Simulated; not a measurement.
## Lattice dynamics of Lu2Ti2O7 (Fd-3m)

Aim: the vibrations of Lu2Ti2O7 (Fd-3m), their spectra, and whether the structure is stable.

Method: DFT PBEsol, scalar-relativistic, plane waves, PAW; PAW set soft_1.

The experiments to compare with:

“Temperature dependent Raman and x-ray studies of spin-ice pyrochlore Dy2Ti2O7 and non-magnetic pyrochlore Lu2Ti2O7” (2008, arxiv:0812.0026) reports for Lu2Ti2O7, cubic pyrochlore, by Raman scattering, 514.5 nm (floating-zone crystal, (111) slice, 12 K): Raman mode (Eg (N7)) 336 cm⁻¹ [mode shows anomalous temperature dependence]; Raman mode (A1g (N9)) 520 cm⁻¹ [text prints F2g, A1g only by elimination; other studies assign A1g + F2g].

### Step 1. Set-up

The structure is cubic, space group Fd-3m (No. 227). The conventional cell has a = 10.043 Å, b = 10.043 Å, c = 10.043 Å, α = 90.00°, β = 90.00°, γ = 90.00°. Nearest to Lu lie 8 O at 2.17 to 2.44 Å. Nearest to Ti lie 6 O at 1.96 Å. Nearest to O lie 4 Lu at 2.17 Å. O has 2 Ti at 1.96 Å and 2 Lu at 2.44 Å nearest. Farther neighbours and most contacts between anions are not listed.

### Step 2. Relaxation

Harmonic phonons are second derivatives at a point where the forces vanish, and they are wanted at zero stress, so atoms and cell are relaxed first.

Input file input.yaml:

```yaml
crystal:
  lattice:
    - [0.0, 5.021561, 5.021561]
    - [5.021561, 0.0, 5.021561]
    - [5.021561, 5.021561, 0.0]
  atoms:
    - { symbol: Lu, position: [0.625, 0.625, 0.125] }
    - { symbol: Lu, position: [0.625, 0.125, 0.625] }
    - { symbol: Lu, position: [0.125, 0.625, 0.625] }
    - { symbol: Lu, position: [0.625, 0.625, 0.625] }
    - { symbol: Ti, position: [0.125, 0.125, 0.625] }
    - { symbol: Ti, position: [0.125, 0.625, 0.125] }
    - { symbol: Ti, position: [0.625, 0.125, 0.125] }
    - { symbol: Ti, position: [0.125, 0.125, 0.125] }
    - { symbol: O, position: [0.75, 0.75, 0.75] }
    - { symbol: O, position: [0.5, 0.5, 0.5] }
    - { symbol: O, position: [0.041455, 0.458545, 0.041455] }
    - { symbol: O, position: [0.791455, 0.208545, 0.791455] }
    - { symbol: O, position: [0.041455, 0.041455, 0.458545] }
    - { symbol: O, position: [0.458545, 0.041455, 0.041455] }
    - { symbol: O, position: [0.041455, 0.458545, 0.458545] }
    - { symbol: O, position: [0.458545, 0.458545, 0.041455] }
    - { symbol: O, position: [0.458545, 0.041455, 0.458545] }
    - { symbol: O, position: [0.208545, 0.791455, 0.791455] }
    - { symbol: O, position: [0.791455, 0.208545, 0.208545] }
    - { symbol: O, position: [0.208545, 0.791455, 0.208545] }
    - { symbol: O, position: [0.791455, 0.791455, 0.208545] }
    - { symbol: O, position: [0.208545, 0.208545, 0.791455] }
kpoints:
  mp_grid: { grid: [4, 4, 4] }
hamiltonian:
  xc: pbesol
  pseudopotentials: { kind: paw, paw: { folder: soft_1 }, xc_functional: pbe }
scf:
  occupations: { method: gaussian, width: 0.02 }
output:
  forces: true
  stress: true
  eigenvalues: true
relax:
  adjacent_minimum: "off"
  f_tol: 0.005
  max_steps: 80
  cell: { stress_tol: 0.05 }
```

Started as:

```sh
$ dft run input.yaml --threads 16 --pin off --max-ram 61440MiB --backend cuda --events-out ev --progress --plain --runs-dir out --max-vram 78GiB
```

Numbers of over 12 decimals in the logs are rounded to 6 here.

Output:

```text
Engine: dft, aarch64-unknown-linux-gnu
Pseudopotentials: kind: paw
Pseudopotential: Lu, paw, valence charge 25, recommended cutoff 420 eV (normal), soft_1/Lu.paw
Pseudopotential: Ti, paw, valence charge 12, recommended cutoff 420 eV (normal), soft_1/Ti.paw
Pseudopotential: O, paw, valence charge 6, recommended cutoff 420 eV (normal), soft_1/O.paw
Functional definition: PBEsol
  exchange = pbesol_x
  correlation = pbesol_c
[...]
Crystal: 22 atoms, lattice volume = 253.248 Å³
Basis set: ecut = 420 eV, 4957 PW (Γ), exchange–correlation on 96×96×96 points (8 copies of the dense FFT grid, shifted against one another)
Bands: 140, of which v1, the nominal top of the filled ones, is band 116 counted from 1 (115 counted from 0)
Symmetry: 48 space group operations
Space group: Fd-3m (ITA 227), of the structure as read, at distance tolerance 6.3e-5 Å
k-points: 8 of 64
Non-local potential: Lu, projectors of the file, l = 0: 3, l = 1: 2, l = 2: 2, l = 3: 3
Non-local potential: Ti, projectors of the file, l = 0: 3, l = 1: 2, l = 2: 3, l = 3: 1
Non-local potential: O, projectors of the file, l = 0: 2, l = 1: 2, l = 2: 1
PAW form: soft (Blöchl's): semilocal exchange-correlation on the pseudo side does not see the compensation charge
PAW frozen core: Lu, regenerated for the run's functional, and the local potential with it (the file was generated under x = pbe(κ = 0.804, μ = 0.219515), c = pbe(β = 0.066725))
PAW frozen core: Ti, regenerated for the run's functional, and the local potential with it (the file was generated under x = pbe(κ = 0.804, μ = 0.219515), c = pbe(β = 0.066725))
PAW frozen core: O, regenerated for the run's functional, and the local potential with it (the file was generated under x = pbe(κ = 0.804, μ = 0.219515), c = pbe(β = 0.066725))
PAW one-centre angular grid: Lu, 590 points (default); XC on 64 Gauss nodes
PAW one-centre angular grid: Ti, 590 points (default); XC on 64 Gauss nodes
PAW one-centre angular grid: O, 110 points (default); XC on 64 Gauss nodes
Initial density: superposition of atomic densities (chi_scale 0.1, normalization cell, long waves kept (reshape's long-wave potential 0.18 eV rms))
Initial wavefunctions: pseudopotential atomic-orbital guess
[...]
Functional: x = pbesol(κ = 0.804, μ = 0.123457), c = pbesol(β = 0.046)
SCF iter   1: F=—  HF=-76245.787033 eV  |F-HF|=—  |Δ(HF+E_count)|=         —  Δρ=1.03e-1  dr2=4.20e1  ethr=3.10e-3  ⟨swp⟩=5.5  Hψ=4753  notcnv=0  defer=12
preconditioner: auto → Resta (q_TF=auto, 2.689 Å⁻¹)  ε∞=5.2  [insulator: Δε(μ)=2.744 eV  Ē_g=16.757 eV  σ=0.020 eV  W_gap=1.00  n_scr=64 (ndim 8)  ℏωp=34.3 eV  f_vac=0.000  D(μ)=0.00/eV (n_scr^D=0)  ε∞_Penn≈5.2]
SCF iter   2: F=—  HF=-76236.765508 eV  |F-HF|=—  |Δ(HF+E_count)|=    9.02e0  Δρ=3.73e-2  dr2=5.44e0  ethr=3.10e-3  ⟨swp⟩=4.0  Hψ=3417  notcnv=0  defer=120
[...]
SCF iter  12: F=-76234.021003 eV  HF=-76234.021003 eV  |F-HF|=3.03e-8  |Δ(HF+E_count)|=   1.16e-7  Δρ=5.50e-6  dr2=4.61e-8  ethr=4.31e-11  ⟨swp⟩=20.1  Hψ=9917  notcnv=0
SCF 1 converged in 12 iterations: F = -76234.021003 eV  dr2 = 4.61e-8
  greatest PAW one-centre occupation: 0.998 electrons in one spin orbital (limit 2), on the Ti atom at site 7 (counted from 0), in its partial waves of l = 0
relax step   1: F+E_penalty+E_count = -76234.02100285 eV  Δ(F+E_penalty+E_count) = +0.000e0 eV  max|allowed force component| = 2.237e-1 eV/Å  Δτ_max = 0.0000 Å  P = -5.117 GPa  Ω = 253.248 Å³  (12 SCF iters, dr2 threshold 1.00e-7 eV, accepted)
[...]
Crystal: 22 atoms, lattice volume = 247.535 Å³
Basis set: ecut = 420 eV, 4909 PW (Γ), exchange–correlation on 96×96×96 points (8 copies of the dense FFT grid, shifted against one another)
[...]
iter 1 solved again at ethr=1.60e-5 eV; its pass at ethr=3.10e-3 eV (dr2=3.71e-2 eV) is discarded
SCF iter   1: F=—  HF=-76234.145054 eV  |F-HF|=—  |Δ(HF+E_count)|=         —  Δρ=3.67e-3  dr2=3.99e-2  ethr=1.60e-5  ⟨swp⟩=7.1  Hψ=6542  notcnv=0
preconditioner: auto → Resta (q_TF=auto, 2.699 Å⁻¹)  ε∞=6.5  [insulator: Δε(μ)=2.538 eV  Ē_g=14.837 eV  σ=0.020 eV  W_gap=1.00  n_scr=64 (ndim 8)  ℏωp=34.7 eV  f_vac=0.033  D(μ)=0.00/eV (n_scr^D=0)  ε∞_Penn≈6.5]
[...]
SCF 2 converged in 8 iterations: F = -76234.136632 eV  dr2 = 3.40e-7
[...]
SCF 3 converged in 6 iterations: F = -76234.144395 eV  dr2 = 4.52e-7
[...]
SCF 4 converged in 8 iterations: F = -76234.144301 eV  dr2 = 2.08e-10
[...]
SCF 5 converged in 8 iterations: F = -76234.130658 eV  dr2 = 2.07e-11
[...]
SCF 6 converged in 7 iterations: F = -76234.131061 eV  dr2 = 1.36e-9
[...]
SCF 7 converged in 6 iterations: F = -76234.129725 eV  dr2 = 7.23e-11
[...]
SCF converged after 6 iterations
[...]
k-point 7: bands = ["-44.5718", "-44.5718", "-44.5664", "-44.5664", "-42.2352", "-42.2352", "-42.2253", "-42.2253", "-21.0395", "-21.0395", "-21.0189", "-21.0189", "-20.9810", "-20.9810", "-20.9798", "-20.9798", "-20.9360", "-20.9360", "-20.9336", "-20.9336", "-13.4579", "-13.4579", "-13.1100", "-13.1100", "-13.0376", "-13.0376", "-13.0294", "-13.0294", "-12.9346", "-12.9346", "-12.9233", "-12.9233", "-5.3927", "-5 [...]
--- Relaxed structure (5 steps of the walk, 5 accepted, 2 SCFs on fresh bases) ---
  F+E_penalty+E_count = -76234.12972451 eV   max|allowed force component| = 1.452e-4 eV/Å   (the final SCF, on the basis selected at the relaxed cell)
  cell:  # Å, volume = 247.3087 Å³
    - [0, 4.981993, 4.981993]
    - [4.981993, 0, 4.981993]
    - [4.981993, 4.981993, 0]
  atoms:
    - { symbol: Lu, position: [0.625000, 0.625000, 0.125] }
    - { symbol: Lu, position: [0.625000, 0.125, 0.625000] }
    - { symbol: Lu, position: [0.125, 0.625000, 0.625000] }
    - { symbol: Lu, position: [0.625000, 0.625000, 0.625000] }
    - { symbol: Ti, position: [0.125, 0.125, 0.625000] }
    - { symbol: Ti, position: [0.125, 0.625000, 0.125] }
    - { symbol: Ti, position: [0.625000, 0.125, 0.125] }
    - { symbol: Ti, position: [0.125, 0.125, 0.125] }
    - { symbol: O, position: [0.750000, 0.750000, 0.750000] }
    - { symbol: O, position: [0.5, 0.5, 0.5] }
    - { symbol: O, position: [0.042370, 0.457630, 0.042370] }
    - { symbol: O, position: [0.792370, 0.207630, 0.792370] }
    - { symbol: O, position: [0.042370, 0.042370, 0.457630] }
    - { symbol: O, position: [0.457630, 0.042370, 0.042370] }
    - { symbol: O, position: [0.042370, 0.457630, 0.457630] }
    - { symbol: O, position: [0.457630, 0.457630, 0.042370] }
    - { symbol: O, position: [0.457630, 0.042370, 0.457630] }
    - { symbol: O, position: [0.207630, 0.792370, 0.792370] }
    - { symbol: O, position: [0.792370, 0.207630, 0.207630] }
    - { symbol: O, position: [0.207630, 0.792370, 0.207630] }
    - { symbol: O, position: [0.792370, 0.792370, 0.207630] }
    - { symbol: O, position: [0.207630, 0.207630, 0.792370] }
```

Elapsed: 4 s, on 1 × NVIDIA GB200 with 16 threads of Arm Neoverse V2, shared host; peak memory 1.2 GiB; 17 s of CPU time.

Relaxation path:

```tsv
step	energy less that of the first step (eV)	largest force component (eV/Å)	pressure (GPa)	volume (Å³)
1	0.0000	0.2237	-5.12	253.25
2	-0.1156	0.1337	-0.38	247.53
3	-0.1234	0.0126	0.02	247.38
4	-0.1233	0.0002	0.00	247.44
5	-0.1097	0.0001	-0.11	247.44
6	-0.1101	0.0002	0.00	247.31
7	-0.1087	0.0001	0.00	247.31
```

The log counts 2 steps on a newly chosen plane-wave basis, not all of them marked here; energy and pressure can jump at such steps.

The run keeps the 48 symmetry operations that it works with, so distortions that break them were not tested.

```tsv
conventional cell, symmetrised	before	after	change
a (Å)	10.043	9.964	-0.8 %
b (Å)	10.043	9.964	-0.8 %
c (Å)	10.043	9.964	-0.8 %
volume (Å³/atom)	11.51	11.24	-2.3 %
```

This step gave:

```
pressure           : 9.29e-5 GPa
gap on the k-mesh  : 2.579 eV
volume per atom    : 11.24 Å³
direct gap on mesh : 2.620 eV
```

In this step the volume went from 11.51 to 11.24 Å³/atom.

### Step 3. Relaxing to small forces for the phonons

Phonons need a cell at rest on their own settings, so the relaxation is repeated with tight tolerances on forces and stress, using the mesh and the filling of the phonon run that follows.

Input file input.yaml:

```yaml
crystal:
  lattice:
    - [0.0, 4.9819930367, 4.9819930367]
    - [4.9819930367, 0.0, 4.9819930367]
    - [4.9819930367, 4.9819930367, 0.0]
  atoms:
    - { symbol: Lu, position: [0.625, 0.625, 0.125] }
    - { symbol: Lu, position: [0.625, 0.125, 0.625] }
    - { symbol: Lu, position: [0.125, 0.625, 0.625] }
    - { symbol: Lu, position: [0.625, 0.625, 0.625] }
    - { symbol: Ti, position: [0.125, 0.125, 0.625] }
    - { symbol: Ti, position: [0.125, 0.625, 0.125] }
    - { symbol: Ti, position: [0.625, 0.125, 0.125] }
    - { symbol: Ti, position: [0.125, 0.125, 0.125] }
    - { symbol: O, position: [0.75, 0.75, 0.75] }
    - { symbol: O, position: [0.5, 0.5, 0.5] }
    - { symbol: O, position: [0.0423704618, 0.4576295382, 0.0423704618] }
    - { symbol: O, position: [0.7923704618, 0.2076295382, 0.7923704618] }
    - { symbol: O, position: [0.0423704618, 0.0423704618, 0.4576295382] }
    - { symbol: O, position: [0.4576295382, 0.0423704618, 0.0423704618] }
    - { symbol: O, position: [0.0423704618, 0.4576295382, 0.4576295382] }
    - { symbol: O, position: [0.4576295382, 0.4576295382, 0.0423704618] }
    - { symbol: O, position: [0.4576295382, 0.0423704618, 0.4576295382] }
    - { symbol: O, position: [0.2076295382, 0.7923704618, 0.7923704618] }
    - { symbol: O, position: [0.7923704618, 0.2076295382, 0.2076295382] }
    - { symbol: O, position: [0.2076295382, 0.7923704618, 0.2076295382] }
    - { symbol: O, position: [0.7923704618, 0.7923704618, 0.2076295382] }
    - { symbol: O, position: [0.2076295382, 0.2076295382, 0.7923704618] }
kpoints:
  mp_grid: { grid: [4, 4, 4] }
hamiltonian:
  xc: pbesol
  pseudopotentials: { kind: paw, paw: { folder: soft_1 }, xc_functional: pbe }
scf:
  occupations: { method: fixed }
output:
  forces: true
  stress: true
  eigenvalues: true
relax:
  adjacent_minimum: "off"
  f_tol: 0.001
  max_steps: 60
  cell: { stress_tol: 0.01 }
```

Output:

```text
[...]
Crystal: 22 atoms, lattice volume = 247.309 Å³
Basis set: ecut = 420 eV, 4909 PW (Γ), exchange–correlation on 96×96×96 points (8 copies of the dense FFT grid, shifted against one another)
Bands: 140, of which v1, the nominal top of the filled ones, is band 116 counted from 1 (115 counted from 0)
Symmetry: 48 space group operations
[...]
k-points: 8 of 64
[...]
- { symbol: O, position: [0.457630, 0.042370, 0.042370] }
    - { symbol: O, position: [0.042370, 0.4576295382, 0.457630] }
    - { symbol: O, position: [0.4576295382, 0.4576295382, 0.042370] }
    - { symbol: O, position: [0.4576295382, 0.042370, 0.457630] }
    - { symbol: O, position: [0.207630, 0.7923704618, 0.7923704618] }
    - { symbol: O, position: [0.7923704618, 0.207630, 0.207630] }
    - { symbol: O, position: [0.207630, 0.7923704618, 0.207630] }
    - { symbol: O, position: [0.7923704618, 0.7923704618, 0.207630] }
    - { symbol: O, position: [0.207630, 0.207630, 0.7923704618] }
[key lines of the parts left out:]
SCF converged after 8 iterations
```

Wall time 1.7 s (1 × NVIDIA GB200 with 16 threads); peak memory 1.1 GiB.

Little changed from the start: no atom moved by 0.005 Å and no cell edge by 0.1 %.

This step gave:

| Item | Value |
| --- | --- |
| pressure | 7.81e-5 GPa |

The largest force component left is 0.14 meV/Å and the pressure is 0.000 GPa, within the tolerances set. The cell now holds 11.24 Å³/atom.

[end of part 1 of 3]

[Logs are printed without paths, hosts, clocks, repeated set-up lines and the standing remarks that a program may print on its own settings, such as how far it seeks lower states.]

[Hosts, paths, dates, database ids (printed as entryN), source tags and the programs' standing remarks are cut or masked in the printed files.]
